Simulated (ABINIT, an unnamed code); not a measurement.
## AgBr (Fm-3m): G0W0 with ABINIT, start to end

Wanted: ground state, empty states, screening and self-energy for AgBr (Fm-3m).

Main program and level: ABINIT 10.8.3; PBE and many-body steps on it, plane waves.

The database entry behind the starting cell differs from later determinations by our own check (about 0.6 % short of the room-temperature cell), so it need not match the best structure at ambient conditions.

### Step 1. The structure

It takes space group Fm-3m (No. 225, cubic). Conventional cell: a = 5.740 Å, b = 5.740 Å, c = 5.740 Å, α = 90.00°, β = 90.00°, γ = 90.00°. Nearest to Ag lie 6 Br at 2.87 Å. Br has 6 Ag at 2.87 Å nearest. Farther neighbours and most contacts between anions are not listed.

The cell and positions come from the Crystallography Open Database and are kept as given unless a step says otherwise.

### Step 2. Ground state

This step: ABINIT 10.8.3; DFT, PBE, plane waves, norm-conserving pseudopotentials.

The ground-state density comes first.

Input file run.abi:

```
acell 3*1.0 Angstrom
rprim 
  -0.000000000000 2.870150000000 2.870150000000
  2.870150000000 0.000000000000 2.870150000000
  2.870150000000 2.870150000000 0.000000000000
ntypat 2
znucl 47 35
natom 2
typat 1 2
xred 
  0.000000000000 0.000000000000 0.000000000000
  0.500000000000 0.500000000000 0.500000000000
pp_dirpath "pseudos"
pseudos "Ag.upf, Br.upf"
ecut 37
ngkpt 6 6 6
nshiftk 1
shiftk 0 0 0
kptopt 1
chksymbreak 0
nband 18
occopt 1
tolvrs 1e-10
nstep 60
prtwf 0
optforces 0
optstress 0
indata_prefix "in"
outdata_prefix "out"
tmpdata_prefix "tmp"
```

Started as:

```bash
$ OMP_NUM_THREADS=1 mpirun -n 8 abinit run.abi > log
```

Numbers of over 12 decimals in the logs are rounded to 6 here.

Output:

```text
.Version 10.8.3 of ABINIT. v10.8.2 released Aug 2026.

 Symmetries : space group Fm -3 m (#225); Bravais cF (face-center cubic)
================================================================================
 Values of the parameters that define the memory need of the present run
     intxc =       0    ionmov =       0      iscf =       7    lmnmax =       6
     lnmax =       6     mgfft =      45  mpssoang =       3    mqgrid =    3001
     natom =       2  nloc_mem =       1    nspden =       1   nspinor =       1
    nsppol =       1      nsym =      48    n1xccc =    2501    ntypat =       2
    occopt =       1   xclevel =       2
-    mband =          18        mffmem =           1         mkmem =           2
       mpw =        3455          nfft =       91125          nkpt =          16
================================================================================
  Rough estimation (10% accuracy) of disk space for files :
================================================================================

--------------------------------------------------------------------------------
------------- Echo of variables that govern the present computation ------------
--------------------------------------------------------------------------------
 -outvars: echo values of preprocessed input variables --------
            acell      1.8897261259E+00  1.8897261259E+00  1.8897261259E+00 Bohr

      chksymbreak           0
             ecut      3.70000000E+01 Hartree
-          fftalg         312

              ixc     -101130
              kpt      0.00000000E+00  0.00000000E+00  0.00000000E+00
                       1.66666667E-01  0.00000000E+00  0.00000000E+00
                       3.33333333E-01  0.00000000E+00  0.00000000E+00
                       5.00000000E-01  0.00000000E+00  0.00000000E+00
                       1.66666667E-01  1.66666667E-01  0.00000000E+00
                       3.33333333E-01  1.66666667E-01  0.00000000E+00
                       5.00000000E-01  1.66666667E-01  0.00000000E+00
                      -3.33333333E-01  1.66666667E-01  0.00000000E+00
                      -1.66666667E-01  1.66666667E-01  0.00000000E+00
   [... 5 further rows ...]
                      -3.33333333E-01  3.33333333E-01  1.66666667E-01
                      -3.33333333E-01  5.00000000E-01  1.66666667E-01
         kptrlatt        6    0    0      0    6    0      0    0    6
          kptrlen      4.60224474E+01
P           mkmem           2
            natom           2
            nband          18
            ngfft          45      45      45
             nkpt          16
            nstep          60
             nsym          48
           ntypat           2
              occ      2.000000  2.000000  2.000000  2.000000  2.000000  2.000000
                       2.000000  2.000000  2.000000  2.000000  2.000000  2.000000
                       2.000000  0.000000  0.000000  0.000000  0.000000  0.000000
        optforces           0
        optstress           0
            prtwf           0
            rprim     -0.0000000000E+00  2.8701500000E+00  2.8701500000E+00
[...]
spgroup         225

           tolvrs      1.00000000E-10

             xred      0.0000000000E+00  0.0000000000E+00  0.0000000000E+00
[...]
znucl       47.00000   35.00000

================================================================================

 chkinp: Checking input parameters for consistency.

================================================================================
== DATASET  1 ==================================================================
-   mpi_nproc: 8, omp_nthreads: 1 (-1 if OMP is not activated)

--- !DatasetInfo
iteration_state: {dtset: 1, }
dimensions: {natom: 2, nkpt: 16, mband: 18, nsppol: 1, nspinor: 1, nspden: 1, mpw: 3455, }
cutoff_energies: {ecut:  37.0, pawecutdg:  -1.0, }
electrons: {nelect:   2.60000000E+01, charge:   0.00000000E+00, occopt:   1.00000000E+00, tsmear:   1.00000000E-02, }

 Real(R)+Recip(G) space primitive vectors, cartesian coordinates (Bohr,Bohr^-1):
 R(1)=  0.0000000  5.4237974  5.4237974  G(1)= -0.0921863  0.0921863  0.0921863
 R(2)=  5.4237974  0.0000000  5.4237974  G(2)=  0.0921863 -0.0921863  0.0921863
 R(3)=  5.4237974  5.4237974  0.0000000  G(3)=  0.0921863  0.0921863 -0.0921863
 Unit cell volume ucvol=  3.1910998E+02 bohr^3
 Angles (23,13,12)=  6.00000000E+01  6.00000000E+01  6.00000000E+01 degrees

 getcut: wavevector=  0.0000  0.0000  0.0000  ngfft=  45  45  45
         ecut(hartree)=     37.000   => boxcut(ratio)=   2.09492

--- Pseudopotential description ------------------------------------------------
- Ag Generated using ONCVPSP code by D. R. Hamann
- 47.00000  19.00000  171031                  znucl, zion, pspdat
12 -101130 2 -1 1538                          pspcod,pspxc,lmax,lloc,mmax
     nproj     2     2     2
  pspatm : epsatm=   27.55768671
         --- l  ekb(1:nproj) -->
[...]
pspatm: atomic psp has been read  and splines computed

- Br Generated using ONCVPSP code by D. R. Hamann
- 35.00000   7.00000  171031                  znucl, zion, pspdat
12 -101130 2 -1 1098                          pspcod,pspxc,lmax,lloc,mmax
     nproj     2     2     2
  pspatm : epsatm=   11.64859065
         --- l  ekb(1:nproj) -->
[...]
2    2.589748    0.385882
 pspatm: atomic psp has been read  and splines computed

   1.01936321E+03                                ecore*ucvol(ha*bohr**3)
--------------------------------------------------------------------------------

_setup2: Arith. and geom. avg. npw (full set) are    3429.282    3429.252

================================================================================

--- !BeginCycle
iteration_state: {dtset: 1, }
solver: {iscf: 7, nstep: 60, nline: 4, wfoptalg: 0, }
tolerances: {tolvrs: 1.00E-10, }

     iter   Etot(hartree)      deltaE(h)  residm     vres2
 ETOT  1  -170.55165327827    -1.706E+02 1.801E-01 8.485E+01
 ETOT  2  -170.77150770394    -2.199E-01 2.206E-02 2.454E+01
 ETOT  3  -170.77419063506    -2.683E-03 5.193E-04 9.869E-01
 ETOT  4  -170.77437918378    -1.885E-04 7.752E-04 1.012E-01
 ETOT  5  -170.77438334032    -4.157E-06 6.654E-05 3.184E-03
 ETOT  6  -170.77438351401    -1.737E-07 2.442E-04 4.255E-04
 ETOT  7  -170.77438355347    -3.945E-08 1.829E-05 9.567E-07
 ETOT  8  -170.77438355354    -7.091E-11 6.660E-05 1.009E-08
 ETOT  9  -170.77438355355    -1.049E-11 4.919E-06 8.576E-11

 At SCF step    9       vres2   =  8.58E-11 < tolvrs=  1.00E-10 =>converged.

--- !ResultsGS
iteration_state: {dtset: 1, }
comment   : Summary of ground state results
lattice_vectors:
- [ -0.0000000,   5.4237974,   5.4237974, ]
- [  5.4237974,   0.0000000,   5.4237974, ]
- [  5.4237974,   5.4237974,   0.0000000, ]
lattice_lengths: [   7.67041,    7.67041,    7.67041, ]
lattice_angles: [ 60.000,  60.000,  60.000, ] # degrees, (23, 13, 12)
lattice_volume:   3.1910998E+02
convergence: {deltae: -1.049E-11, res2:  8.576E-11, residm:  4.919E-06, diffor:  0.000E+00, }
etotal    :  -1.70774384E+02
entropy   :   0.00000000E+00
fermie    :   1.80128360E-01
cartesian_stress_tensor: null
pressure_GPa: null
xred      :
- [  0.0000E+00,   0.0000E+00,   0.0000E+00, Ag]
- [  5.0000E-01,   5.0000E-01,   5.0000E-01, Br]
cartesian_forces: null
force_length_stats: {min: null, max: null, mean: null, }

 Integrated electronic density in atomic spheres:
 ------------------------------------------------
 Atom  Sphere_radius  Integrated_density
    1        2.00000         16.39898283
    2        2.00000          4.20850134
================================================================================

 ----iterations are completed or convergence reached----

 Mean square residual over all n,k,spin=   17.143E-09; max=  49.188E-07
 reduced coordinates (array xred) for    2 atoms
       0.000000000000      0.000000000000      0.000000000000
       0.500000000000      0.500000000000      0.500000000000
 rms dE/dt=  0.0000E+00; max dE/dt=  0.0000E+00; dE/dt below (all hartree)
    1       0.000000000000      0.000000000000      0.000000000000
    2       0.000000000000      0.000000000000      0.000000000000

 cartesian coordinates (angstrom) at end:
    1      0.000000     0.000000     0.000000
    2      2.870150     2.870150     2.870150
 length scales=  1.889726125908  1.889726125908  1.889726125908 bohr
              =  1.000000000000  1.000000000000  1.000000000000 angstroms
 prteigrs : about to open file out_EIG
 Fermi (or HOMO) energy (hartree) =   0.18013   Average Vxc (hartree)=  -0.37323
 Eigenvalues (hartree) for nkpt=  16  k points:
 kpt#   1, nband= 18, wtk=  0.00463, kpt=  0.0000  0.0000  0.0000 (reduced coord)
  -3.13270   -1.79213   -1.79213   -1.79213   -0.37419    0.07735    0.07735    0.07735
   0.07737    0.07737    0.10913    0.10913    0.10913    0.20483    0.54494    0.54494
   0.54494    0.59098
 prteigrs : prtvol=0 or 1, do not print more k-points.

--- !EnergyTerms
iteration_state     : {dtset: 1, }
comment             : Components of total free energy in Hartree
kinetic             :  5.76978594419457E+01
hartree             :  5.22114903770954E+01
xc                  : -2.83706831710939E+01
Ewald energy        : -1.00006610757867E+02
psp_core            :  3.19439468737156E+00
local_psp           : -1.55667418005851E+02
non_local_psp       :  1.66583874850733E-01
total_energy        : -1.70774383553548E+02
total_energy_eV     : -4.64700771179491E+03
band_energy         : -1.64597557042661E+01

== END DATASET(S) ==============================================================
================================================================================

 -outvars: echo values of variables after computation  --------
           etotal     -1.7077438355E+02
            nband          18
             nkpt          16
          spgroup         225
 [... the other variables as echoed above ...]

 Calculation completed.
```

Run time: 7.4 s. Hardware: 8 MPI ranks of AMD EPYC 7R43, shared host; peak memory 0.68 GiB.

Numbers from this step:

* total energy: -4647.0077 eV
* gap: 0.6721 eV
* k of the valence top: 0.5, 0, 0
* k of the conduction bottom: 0, 0, 0
* least direct gap: 2.604 eV

The gap is indirect, with the least direct gap 1.93 eV higher.

### Step 3. Bands along the symmetry lines

Levels along a band path, at the cheap level, show where the edges lie and whether the meshes to come will hold them.

Input file run.abi:

```
acell 3*1.0 Angstrom
rprim 
  -0.000000000000 2.870150000000 2.870150000000
  2.870150000000 0.000000000000 2.870150000000
  2.870150000000 2.870150000000 0.000000000000
ntypat 2
znucl 47 35
natom 2
typat 1 2
xred 
  0.000000000000 0.000000000000 0.000000000000
  0.500000000000 0.500000000000 0.500000000000
pp_dirpath "pseudos"
pseudos "Ag.upf, Br.upf"
ecut 37
iscf -2
irdden 1
kptopt 0
nkpt 50
kpt 
  0.00000000 0.00000000 0.00000000
  0.06250000 0.00000000 0.06250000
  0.12500000 0.00000000 0.12500000
  0.18750000 0.00000000 0.18750000
  0.25000000 0.00000000 0.25000000
  0.31250000 0.00000000 0.31250000
  0.37500000 0.00000000 0.37500000
  0.43750000 0.00000000 0.43750000
  0.50000000 0.00000000 0.50000000
  0.51562500 0.03125000 0.51562500
  0.53125000 0.06250000 0.53125000
  0.54687500 0.09375000 0.54687500
  0.56250000 0.12500000 0.56250000
  0.57812500 0.15625000 0.57812500
  0.59375000 0.18750000 0.59375000
  0.60937500 0.21875000 0.60937500
  0.62500000 0.25000000 0.62500000
  0.37500000 0.37500000 0.75000000
  0.32812500 0.32812500 0.65625000
  0.28125000 0.28125000 0.56250000
  0.23437500 0.23437500 0.46875000
  0.18750000 0.18750000 0.37500000
  0.14062500 0.14062500 0.28125000
  0.09375000 0.09375000 0.18750000
  0.04687500 0.04687500 0.09375000
  0.00000000 0.00000000 0.00000000
  0.06250000 0.06250000 0.06250000
  0.12500000 0.12500000 0.12500000
  0.18750000 0.18750000 0.18750000
  0.25000000 0.25000000 0.25000000
  0.31250000 0.31250000 0.31250000
  0.37500000 0.37500000 0.37500000
  0.43750000 0.43750000 0.43750000
  0.50000000 0.50000000 0.50000000
  0.50000000 0.46875000 0.53125000
  0.50000000 0.43750000 0.56250000
  0.50000000 0.40625000 0.59375000
  0.50000000 0.37500000 0.62500000
  0.50000000 0.34375000 0.65625000
  0.50000000 0.31250000 0.68750000
  0.50000000 0.28125000 0.71875000
  0.50000000 0.25000000 0.75000000
  0.50000000 0.21875000 0.71875000
  0.50000000 0.18750000 0.68750000
  0.50000000 0.15625000 0.65625000
  0.50000000 0.12500000 0.62500000
  0.50000000 0.09375000 0.59375000
  0.50000000 0.06250000 0.56250000
  0.50000000 0.03125000 0.53125000
  0.50000000 0.00000000 0.50000000
istwfk *1
nband 20
nbdbuf 2
tolwfr 1e-08
nstep 40
prtwf 0
prtvol 0
indata_prefix "in"
outdata_prefix "out"
tmpdata_prefix "tmp"
```

Output:

```text
.Version 10.8.3 of ABINIT. v10.8.2 released Aug 2026.

 Symmetries : space group Fm -3 m (#225); Bravais cF (face-center cubic)
[... echo of the input left out ...]
== DATASET  1 ==================================================================
-   mpi_nproc: 8, omp_nthreads: 1 (-1 if OMP is not activated)

--- !DatasetInfo
iteration_state: {dtset: 1, }
dimensions: {natom: 2, nkpt: 50, mband: 20, nsppol: 1, nspinor: 1, nspden: 1, mpw: 3479, }
cutoff_energies: {ecut:  37.0, pawecutdg:  -1.0, }
electrons: {nelect:   2.60000000E+01, charge:   0.00000000E+00, occopt:   1.00000000E+00, tsmear:   1.00000000E-02, }

 Real(R)+Recip(G) space primitive vectors, cartesian coordinates (Bohr,Bohr^-1):
 R(1)=  0.0000000  5.4237974  5.4237974  G(1)= -0.0921863  0.0921863  0.0921863
 R(2)=  5.4237974  0.0000000  5.4237974  G(2)=  0.0921863 -0.0921863  0.0921863
 R(3)=  5.4237974  5.4237974  0.0000000  G(3)=  0.0921863  0.0921863 -0.0921863
 Unit cell volume ucvol=  3.1910998E+02 bohr^3
 Angles (23,13,12)=  6.00000000E+01  6.00000000E+01  6.00000000E+01 degrees

 getcut: wavevector=  0.0000  0.0000  0.0000  ngfft=  45  45  45
         ecut(hartree)=     37.000   => boxcut(ratio)=   2.09492

--- Pseudopotential description ------------------------------------------------
- Ag Generated using ONCVPSP code by D. R. Hamann
- 47.00000  19.00000  171031                  znucl, zion, pspdat
12 -101130 2 -1 1538                          pspcod,pspxc,lmax,lloc,mmax
     nproj     2     2     2
  pspatm : epsatm=   27.55768671
         --- l  ekb(1:nproj) -->
             0    9.557566   -0.414742
             1    3.443234   -0.133519
             2   -1.597169   -0.391124
 pspatm: atomic psp has been read  and splines computed

- Br Generated using ONCVPSP code by D. R. Hamann
- 35.00000   7.00000  171031                  znucl, zion, pspdat
12 -101130 2 -1 1098                          pspcod,pspxc,lmax,lloc,mmax
     nproj     2     2     2
  pspatm : epsatm=   11.64859065
         --- l  ekb(1:nproj) -->
[...]
pspatm: atomic psp has been read  and splines computed

--------------------------------------------------------------------------------

================================================================================
 prteigrs : about to open file out_EIG
 Non-SCF case, kpt    1 (  0.00000  0.00000  0.00000), residuals and eigenvalues=
  2.42E-09  1.60E-09  4.01E-09  8.73E-09  1.60E-09  2.87E-09  5.36E-09  7.35E-09
  4.39E-09  5.78E-09  4.16E-09  5.98E-09  8.96E-09  7.35E-10  1.17E-09  4.57E-09
  7.65E-09  6.19E-09  8.39E-09  7.37E-09
 -3.1327E+00 -1.7921E+00 -1.7921E+00 -1.7921E+00 -3.7419E-01  7.7349E-02
  7.7349E-02  7.7349E-02  7.7372E-02  7.7372E-02  1.0913E-01  1.0913E-01
  1.0913E-01  2.0483E-01  5.4494E-01  5.4494E-01  5.4494E-01  5.9098E-01
  6.1409E-01  6.1409E-01
 Non-SCF case, kpt    2 (  0.06250  0.00000  0.06250), residuals and eigenvalues=
[...]
6.1247E-01  6.2706E-01
 Non-SCF case, kpt    3 (  0.12500  0.00000  0.12500), residuals and eigenvalues=
[...]
3.26E-09  4.92E-09  4.06E-06  1.88E-05
[...]
6.5240E-01  6.5654E-01
[...]
Non-SCF case, kpt   49 (  0.50000  0.03125  0.53125), residuals and eigenvalues=
[...]
7.2666E-01  7.2960E-01
 Non-SCF case, kpt   50 (  0.50000  0.00000  0.50000), residuals and eigenvalues=
[...]
6.7309E-02  7.5891E-02  7.5891E-02  8.3288E-02  9.2453E-02  9.2453E-02
  9.6182E-02  2.3902E-01  4.3959E-01  5.1340E-01  5.8642E-01  5.8642E-01
  7.2943E-01  7.2966E-01

--- !ResultsGS
iteration_state: {dtset: 1, }
comment   : Summary of ground state results
lattice_vectors:
- [ -0.0000000,   5.4237974,   5.4237974, ]
- [  5.4237974,   0.0000000,   5.4237974, ]
- [  5.4237974,   5.4237974,   0.0000000, ]
lattice_lengths: [   7.67041,    7.67041,    7.67041, ]
lattice_angles: [ 60.000,  60.000,  60.000, ] # degrees, (23, 13, 12)
lattice_volume:   3.1910998E+02
convergence: {deltae:  0.000E+00, res2:  0.000E+00, residm:  9.984E-09, diffor:  0.000E+00, }
etotal    :  -1.70774384E+02
entropy   :   0.00000000E+00
fermie    :   1.80128360E-01
cartesian_stress_tensor: null
pressure_GPa: null
xred      :
- [  0.0000E+00,   0.0000E+00,   0.0000E+00, Ag]
- [  5.0000E-01,   5.0000E-01,   5.0000E-01, Br]
cartesian_forces: null
force_length_stats: {min: null, max: null, mean: null, }

 Integrated electronic density in atomic spheres:
 ------------------------------------------------
 Atom  Sphere_radius  Integrated_density
[...]
================================================================================

 ----iterations are completed or convergence reached----

 Mean square residual over all n,k,spin=   46.097E-10; max=  99.838E-10
 reduced coordinates (array xred) for    2 atoms
       0.000000000000      0.000000000000      0.000000000000
       0.500000000000      0.500000000000      0.500000000000

 cartesian coordinates (angstrom) at end:
[...]
length scales=  1.889726125908  1.889726125908  1.889726125908 bohr
              =  1.000000000000  1.000000000000  1.000000000000 angstroms
 prteigrs : about to open file out_EIG
 Eigenvalues (hartree) for nkpt=  50  k points:
 kpt#   1, nband= 20, wtk=  1.00000, kpt=  0.0000  0.0000  0.0000 (reduced coord)
[...]
kpt#   2, nband= 20, wtk=  1.00000, kpt=  0.0625  0.0000  0.0625 (reduced coord)
[...]
kpt#   3, nband= 20, wtk=  1.00000, kpt=  0.1250  0.0000  0.1250 (reduced coord)
[...]
kpt#  49, nband= 20, wtk=  1.00000, kpt=  0.5000  0.0313  0.5313 (reduced coord)
[...]
0.58006    0.58783    0.72666    0.72960
 kpt#  50, nband= 20, wtk=  1.00000, kpt=  0.5000  0.0000  0.5000 (reduced coord)
  -3.13268   -1.79218   -1.79215   -1.79215   -0.35662    0.02285    0.06731    0.07589
   0.07589    0.08329    0.09245    0.09245    0.09618    0.23902    0.43959    0.51340
   0.58642    0.58642    0.72943    0.72966

== END DATASET(S) ==============================================================
================================================================================

 -outvars: echo values of variables after computation  --------
            nband          20
             nkpt          50
          spgroup         225
 [... the other variables as echoed above ...]

 Calculation completed.
```

Run time: 11 s. Hardware: 8 MPI ranks; peak memory 0.61 GiB; 87 s of CPU time.

This step gave:

- gap: 0.6721 eV
- k of the valence top: 0.5, 0.5, 0.5
- k of the conduction bottom: 0, 0, 0
- least direct gap: 2.604 eV

The gap is 0.672 eV, as in the run before at this level.

Electronic bands along the path, in eV, zero at the top of the highest filled band:

```csv
point,band 10,band 11,band 12,band 13,band 14,band 15,band 16,band 17
Γ,-2.80,-1.93,-1.93,-1.93,0.67,9.93,9.93,9.93
halfway,-2.72,-1.86,-1.86,-1.64,3.28,6.69,7.83,9.50
X,-2.64,-2.39,-2.39,-2.28,1.60,7.06,9.07,11.06
halfway,-2.40,-2.34,-2.13,-1.99,2.02,7.07,8.81,10.41
U,-2.44,-2.22,-2.02,-1.21,2.97,6.84,8.24,9.19
jump to K,-2.44,-2.22,-2.02,-1.21,2.97,6.84,8.24,9.19
halfway,-2.56,-2.06,-1.79,-0.21,3.79,6.49,7.48,7.82
Γ,-2.80,-1.93,-1.93,-1.93,0.67,9.93,9.93,9.93
halfway,-2.65,-2.31,-0.77,-0.77,2.88,7.17,8.24,8.24
L,-2.49,-2.15,0.00,0.00,3.74,6.59,6.77,6.77
halfway,-2.48,-2.20,-1.20,-0.61,4.50,5.25,7.84,7.93
W,-2.37,-2.29,-2.29,-1.53,3.79,7.15,7.68,7.68
halfway,-2.39,-2.38,-2.33,-1.77,2.46,7.16,8.58,9.12
X,-2.64,-2.39,-2.39,-2.28,1.60,7.06,9.07,11.06
```

(Continued in part 2 of 2.)

[Paths, hosts, dates, memory and timing lines, banners, echoed tables and standing remarks are left out of the program output.]

[Logs are printed without paths, hosts, clocks, repeated set-up lines and the standing remarks that a program may print on its own settings, such as how far it seeks lower states.]

[Runs of the session that timed out or met a known fault of the program may be left out.]

[Hosts, paths, dates, database ids (printed as entryN), source tags and the programs' standing remarks are cut or masked in the printed files.]

[G0W0 gaps are taken among the corrected bands and points alone; a level outside them can change the order at an edge.]

[Where the unnamed code stands beside ABINIT at settings called matched, ABINIT's density can come from a denser mesh and the files from another edition; pairs whose starting gaps differed by over 0.03 eV were left out, so agreement reads better than it is.]
